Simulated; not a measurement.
# CaO (Fm-3m): V_O, q = +2, part 2 of 2

One charge state (+2) of a vacancy in CaO (Fm-3m), run in a cell of 54 host atoms with 1 O taken out.

Plane-wave PAW DFT, r2SCAN; relaxation and single points of a defect supercell at fixed charge in a uniform background.

So far: Set-up; Geometry, r2SCAN.

**3. Single point on the relaxed structure**

Level of this step: plane-wave PAW DFT, r2SCAN; single point of a charged defect supercell on the structure relaxed with r2SCAN; PAW set soft_1.

Defect states can disperse in a cell of this size, so the energy is taken again at a 2×2×2 shifted mesh, on the relaxed structure. This run also reports how far each state near the gap is spread.

The sampling is now a 2×2×2 shifted mesh.

qp2.point/input.yaml

```yaml
crystal:
  checkpoint: "../qp2.relax.run"
  host: checkpoint
total_charge: 2
basis:
  ecutwfc: 500
  xc_grid: 2
hamiltonian:
  xc: r2scan
  pseudopotentials: { kind: paw, paw: { folder: soft_1 } }
kpoints:
  mp_grid: { grid: [2, 2, 2], shift: [0.5, 0.5, 0.5] }
scf:
  occupations: { method: fermi_dirac, width: 0.01 }
  max_iter: 80
output:
  forces: true
  eigenvalues: true
  charged_corrections:
    epsilon: 3.85
    static_epsilon: 16.67
    defect_position: [0.5, 0.5, 0.5]
  eigenstates: { localisation: true }
  populations: true
  band_densities: [{ bands: [v1, v1] }, { bands: [c1, c1] }]
  write_density: true
  write_potential: true
  volumetric_format: npy
  elf: true
checkpoint:
  read: "../qp2.relax.run"
  write: "../qp2.point.run"
  compress: false
  write_wavefunctions: false
  write_every: 100000
```

On the command line:

```bash
$ dft run input.yaml --threads 8 --pin off --max-ram 15073MiB --backend cpu --events-out ev --progress --plain --runs-dir out
```

Numbers of over 12 decimals in the logs are rounded to 6 here.

Log:

```text
[...]
crystal.checkpoint: the structure is that of <dir>, a `relax` run, at its step 4: its result, under r2scan at a charge of 2 e; 53 atoms read, 0 with a starting moment; crystal.structure_sha256 for this input is
[...]
Crystal: 53 atoms, lattice volume = 744.345 Å³
Basis set: ecut = 500 eV, 18883 PW (Γ), exchange–correlation on 150×150×150 points (8 copies of the dense FFT grid, shifted against one another)
Bands: 265, of which v1, the nominal top of the filled ones, is band 212 counted from 1 (211 counted from 0)
Symmetry: 1 space group operations
[...]
k-points: 4 of 8 (time reversal used)
[...]
Stability of the state it starts from, as read at its close in the unpolarized treatment: not read negative (Ritz values of 1 − χ₀K, real part plus size of imaginary part, from 1.1 to 2.1, by its mixing steps under no symmetry)
[...]
SCF iter   6: F=-64087.310592 eV  HF=-64087.310592 eV  |F-HF|=1.25e-8  |Δ(HF+E_count)|=   1.89e-7  Δρ=2.46e-6  dr2=4.72e-8  dr2_τ=3.85e-9  ethr=2.36e-11  ⟨swp⟩=20.8  Hψ=8349  notcnv=0
SCF 1 converged in 6 iterations: F = -64087.310592 eV  dr2 = 4.72e-8
[...]
SCF converged after 6 iterations
Free energy (F): -64087.310592 eV
[...]
Internal energy: -64087.310592 eV  (E = F + TS)
E sigma→0 (E₀):  -64087.310592 eV
Fermi energy:    8.585436 eV
[...]
--- Forces (eV/Å), atoms counted from 1 ---
  atom   1  Ca     0.00047491     0.00051899    -0.00054126
  atom   2  O      0.00069043     0.00054273     0.00017795
  [... 25 atoms left out ...]
  atom  28  Ca    -0.00283682    -0.00164631     0.02363510
  atom  29  O      0.00590198     0.00579110    -0.00105396
  [... 1 atom left out ...]
  atom  31  O     -0.00037458    -0.00532913     0.00395362
  atom  32  Ca    -0.00355706     0.02419233    -0.00209811
  atom  33  O      0.00605225    -0.00088348     0.00549810
  atom  34  Ca    -0.02408589     0.00269041     0.00203237
  [... 9 atoms left out ...]
  atom  44  Ca     0.02317810    -0.00279092    -0.00235637
  atom  45  O     -0.00059312     0.00555369     0.00526247
  atom  46  Ca     0.00258160    -0.02475792     0.00229122
  [... 3 atoms left out ...]
  atom  50  Ca     0.00216404     0.00320826    -0.02538409
  [... 3 atoms left out ...]
  max |Σ_I F_I| component: 2.48e-2 eV/Å
--- Charged-cell corrections in eV (Makov–Payne, q = +2.000 e, ε = 3.850 of the electrons, 16.670 with the ions) ---
[...]
E_corr1          = +2.383980  (monopole, q²α_M/2εL)
  F Makov-Payne    = n/a  (the rows are of the electrons' constant alone; dft place-levels tells what screens the charge)
[...]
--- Band table (eV) ---
[...]
[... further k-points left out ...]
--- Löwdin populations: 53 sites ---
  site symbol       q [e]
     0     Ca      8.3235
     1      O      7.3597
  [... 25 atoms left out ...]
    27     Ca      8.3303
    28      O      7.3550
  [... 1 atom left out ...]
    30      O      7.3550
    31     Ca      8.3303
    32      O      7.3550
    33     Ca      8.3303
  [... 9 atoms left out ...]
    43     Ca      8.3303
    44      O      7.3550
    45     Ca      8.3303
  [... 3 atoms left out ...]
    49     Ca      8.3303
  [... 3 atoms left out ...]
  spilling = 0.018273 (of n_electrons = 424.000000)
--- Band densities, each state counted as filled ---
  window                                       electrons  max residual (eV)  cut levels
  bands: [v1, v1]                               2.000000             2.6e-9           1
  bands: [c1, c1]                               2.000000             1.2e-4           0
```

Wall time 1.7 min (8 threads of Arm Neoverse N1, shared host); peak memory 4.7 GiB.

Under r2SCAN at a 2×2×2 shifted mesh the largest force component on this structure is 0.03 eV/Å.

States next to the filling edge at the first k-point, on the run's own zero (eigenstates.tsv). The participation number counts the atoms that a state is spread over, of 53; bands count from 0.

| spin | band | energy (eV) | occupation | participation | largest share on | share |
| --- | --- | --- | --- | --- | --- | --- |
| both | 206 | 7.079 | 2.00 | 18.1 | O2 | 0.10 |
| both | 207 | 7.079 | 2.00 | 18.1 | O2 | 0.10 |
| both | 208 | 7.093 | 2.00 | 18.7 | O4 | 0.08 |
| both | 209 | 7.178 | 2.00 | 21.2 | O2 | 0.07 |
| both | 210 | 7.315 | 2.00 | 21.6 | O4 | 0.07 |
| both | 211 | 7.315 | 2.00 | 21.6 | O8 | 0.07 |
| both | 212 | 9.849 | 0.00 | 9.7 | Ca28 | 0.13 |
| both | 213 | 12.076 | 0.00 | 44.8 | Ca30 | 0.03 |
| both | 214 | 12.076 | 0.00 | 44.8 | Ca23 | 0.03 |
| both | 215 | 12.093 | 0.00 | 41.5 | Ca1 | 0.04 |
| both | 216 | 12.527 | 0.00 | 43.4 | Ca30 | 0.03 |

Under r2SCAN at the first k-point of a 2×2×2 shifted mesh, the highest filled state is spread over 22 of 53 atoms, and the lowest empty one, 2.53 eV above it, is spread over 10 of 53 atoms.

Löwdin populations of the atoms near the centre, and their excess over far atoms of the same element, which can also hold differences between inequivalent host sites (the log counts sites from 0):

| atom | distance from the centre (Å) | electrons | excess |
| --- | --- | --- | --- |
| Ca50 | 2.58 | 8.330 | -0.003 |
| Ca34 | 2.58 | 8.330 | -0.003 |
| Ca46 | 2.59 | 8.330 | -0.003 |
| Ca32 | 2.59 | 8.330 | -0.003 |
| Ca44 | 2.59 | 8.330 | -0.003 |
| Ca28 | 2.59 | 8.330 | -0.003 |
| O33 | 3.33 | 7.355 | -0.003 |
| O45 | 3.33 | 7.355 | -0.003 |

Smooth density of the highest filled band in the ac plane at fractional y = 0.500, through the centre, with atoms of O within 0.45 Å of it.

Ten steps, logarithmic in the rise over the least value, from '_' (0.00 Å⁻³) to '@' (0.11 Å⁻³), each cell a mean:
```
______________________......____________..::--::..________
__....::::..________..::==--::________..::==++++--..______
__..::==++==--..____..--++##++..________::++##%%##::..____
____::++####++--..____::++##%%**--..____..--**@@@@##==::__
____..--**##**==..______::==##%%##==..____..--**@@@@##==..
..____..--====--::__________--****==::________::++##**==::
..______....::::..__________..::----::__________::--==--::
________________________________....______________........
__..::::..______________________________..::::..__________
__::--====::____________________________::--====::________
__..==**##++..__________________________..==**##++..______
____::++%%%%++::__________________________::++%%%%++::____
______..==%%%%++::__________________________..==%%%%++::__
________::++**++--..__________________________::++**++--..
__________..----::..____________________________::----::..
______________....________________________________......__
..::::::..____________..::..____________........__________
..--++++==::________..--====--__________..::----::..______
..--**%%%%**::..____..--++##**::..______..--++****--..____
__::==##@@@@**--..____..==##%%##++::______::++##%%**--..__
____..--##@@@@**--..____..::**%%##==::____..--++##**==::__
________--**##**==::________::++++==::..____..::--==--..__
________..::====--..__________..::::..__________........__
____________..::..________________________..______________
```
Columns run along a (10.2 Å), rows up along c (10.2 Å). Atoms in or near the plane, at fractional coordinates: O at (0.17, 0.17), O at (0.17, 0.50), O at (0.17, 0.83), O at (0.50, 0.17), O at (0.50, 0.83), O at (0.83, 0.17), O at (0.83, 0.50), O at (0.83, 0.83).

Smooth density of the lowest empty band in the ac plane at fractional y = 0.500, through the centre, with atoms of O within 0.45 Å of it.

Ten steps, logarithmic in the rise over the least value, from '0' (0.00 Å⁻³) to '9' (0.14 Å⁻³), each cell a mean:
```
11110000000011111000000000001
11221000000012221000000000000
01244100000003432100000000000
00135431000013542000000000000
00002663000014651000000000000
00001342012211342000000000000
00000000134443210000000000000
00000001356676542100000000000
00000002467888876420000000000
01000002568899987642000001000
11222421468899999864113322111
11245662257899999876315655321
11234453146899999987522554321
11111012024688999987631120111
00000000002467888887641000000
00000000000135677776531000000
00000000000002355655320000000
00000000000012212333102210000
00000000000014641010015640000
00000000000003653000014652100
00000000000013541000000145310
00000000000012332000000013321
10000000000001121100000001221
11000000000001111000000000111
```
Columns run along a (10.2 Å), rows up along c (10.2 Å). Atoms in or near the plane, at fractional coordinates: O at (0.17, 0.17), O at (0.17, 0.50), O at (0.17, 0.83), O at (0.50, 0.17), O at (0.50, 0.83), O at (0.83, 0.17), O at (0.83, 0.50), O at (0.83, 0.83).

ELF in the ac plane at fractional y = 0.500, through the centre, with atoms of O within 0.45 Å of it. It is the smooth field of the valence electrons, not physical close to the nuclei.

Ten even steps from '_' (0.01) to '@' (0.81), each cell a mean:
```
__..----::..__________::----::__________..--==--::________
__==##%%%%**--______::**%%%%##++..______--##@@@@%%==..____
__++@@@@@@@@%%==____::##@@@@@@@@**::____==%%@@@@@@@@**..__
__--%%@@##**@@%%--__..**@@%%**%%@@**..__::##@@##++@@@@++..
__..++@@%%**%%@@##..__::%%@@####@@%%==____==%%@@##%%@@%%--
____..++@@@@@@@@##--____--%%@@@@@@@@++..____--%%@@@@@@%%--
________--**##%%##--______--**%%%%##--________::++####++::
__________..::----::________::----::..____________......__
__..--==--..____________________________..--==--..________
__==%%@@@@##==..______________________..==%%@@@@##--______
__++@@@@@@@@@@**::____________________..++@@@@@@@@%%++..__
__--%%@@##**@@@@**::__________________..++%%@@##++@@%%==__
__..++@@@@##%%@@##--____________________::**@@@@##@@@@##::
____..==%%@@@@@@##--______________________..++%%@@@@@@##::
________--++####++..__________________________::++####++::
____________......________....__________....______......__
__::--==--..________..--++++++::______..==++++==::________
..++%%@@%%##--______::**@@@@@@##--____..++%%@@@@%%==..____
..++@@@@@@@@%%==____::##@@@@%%@@%%--____++@@@@@@@@@@++..__
__==%%@@****@@%%--__..++@@%%++##@@##::__::%%@@##++@@@@++__
__..++@@%%##@@@@**..__::##@@%%%%@@@@==____==%%@@##@@@@##::
____..++%%@@@@@@**::____..**%%@@@@%%++..____--##@@@@@@##::
________--**####==..______..--++**++--________::++****==..
____________......______________....______________......__
```
Columns run along a (10.2 Å), rows up along c (10.2 Å). Atoms in or near the plane, at fractional coordinates: O at (0.17, 0.17), O at (0.17, 0.50), O at (0.17, 0.83), O at (0.50, 0.17), O at (0.50, 0.83), O at (0.83, 0.17), O at (0.83, 0.50), O at (0.83, 0.83).

From the caveats of place-levels on the r2SCAN run of this state at a 2×2×2 shifted mesh, each cut to its opening words:

- charge +2: its alignment with the host at atomic sites is doubtful: the cell is too small to show whether the defect's potential has decayed: take a larger one

**4. Results**

```
charge                                                                 : +2
total moment                                                           : none, the run has no spin polarisation
energy gained in the first finished relaxation of this state as set up : 2.59 eV, from the randomly displaced start
largest displacement from the ideal sites                              : 0.19 Å
atoms nearest to the centre                                            : Ca 2.58, Ca 2.58, Ca 2.59, Ca 2.59, Ca 2.59, Ca 2.59 Å
correction by place-levels, image charge and alignment (r2SCAN)        : 0.42 eV
highest filled state at the first k-point                              : spread over 22 of 53 atoms
lowest empty state at the first k-point                                : 2.53 eV above it, spread over 10 of 53 atoms
```

What this shows: At charge +2 the cell relaxes by 2.59 eV from its start (a figure that depends in part on that start) in its first finished relaxation; after the last one (r2SCAN) atoms stand up to 0.19 Å from the ideal sites; at the first k-point the highest filled state is spread over 22 of 53 atoms and the lowest empty one lies 2.53 eV above it. place-levels (r2SCAN) holds charge +2 at 0 μB, and puts (+2/+1) at 1.52 eV above the valence top, with a gap of 4.20 eV. The energy fell by 2.587 eV from the randomly displaced start; against the sites as typed, Ca50 ends farthest off, by 0.19 Å, once the mean shift is taken out. Against a neutral run at the same places, place-levels reads the difference in charge as narrow (0.82 Å where it is widest against the cell, wide from 1.44 Å); the carrier so read can be that of either run. What this leaves open: r2SCAN makes the gap too small and tends to spread out bound carriers.

[Logs are printed without paths, hosts, clocks, repeated set-up lines and the standing remarks that a program may print on its own settings, such as how far it seeks lower states.]

[Hosts, paths, dates, database ids (printed as entryN), source tags and the programs' standing remarks are cut or masked in the printed files.]

[A defect's name tells the site on which it was built; relaxed atoms can leave that site.]

[For some hosts the program warned that the k-mesh of the response run may be too coarse for force constants and the static dielectric constant; such warnings are not shown here.]
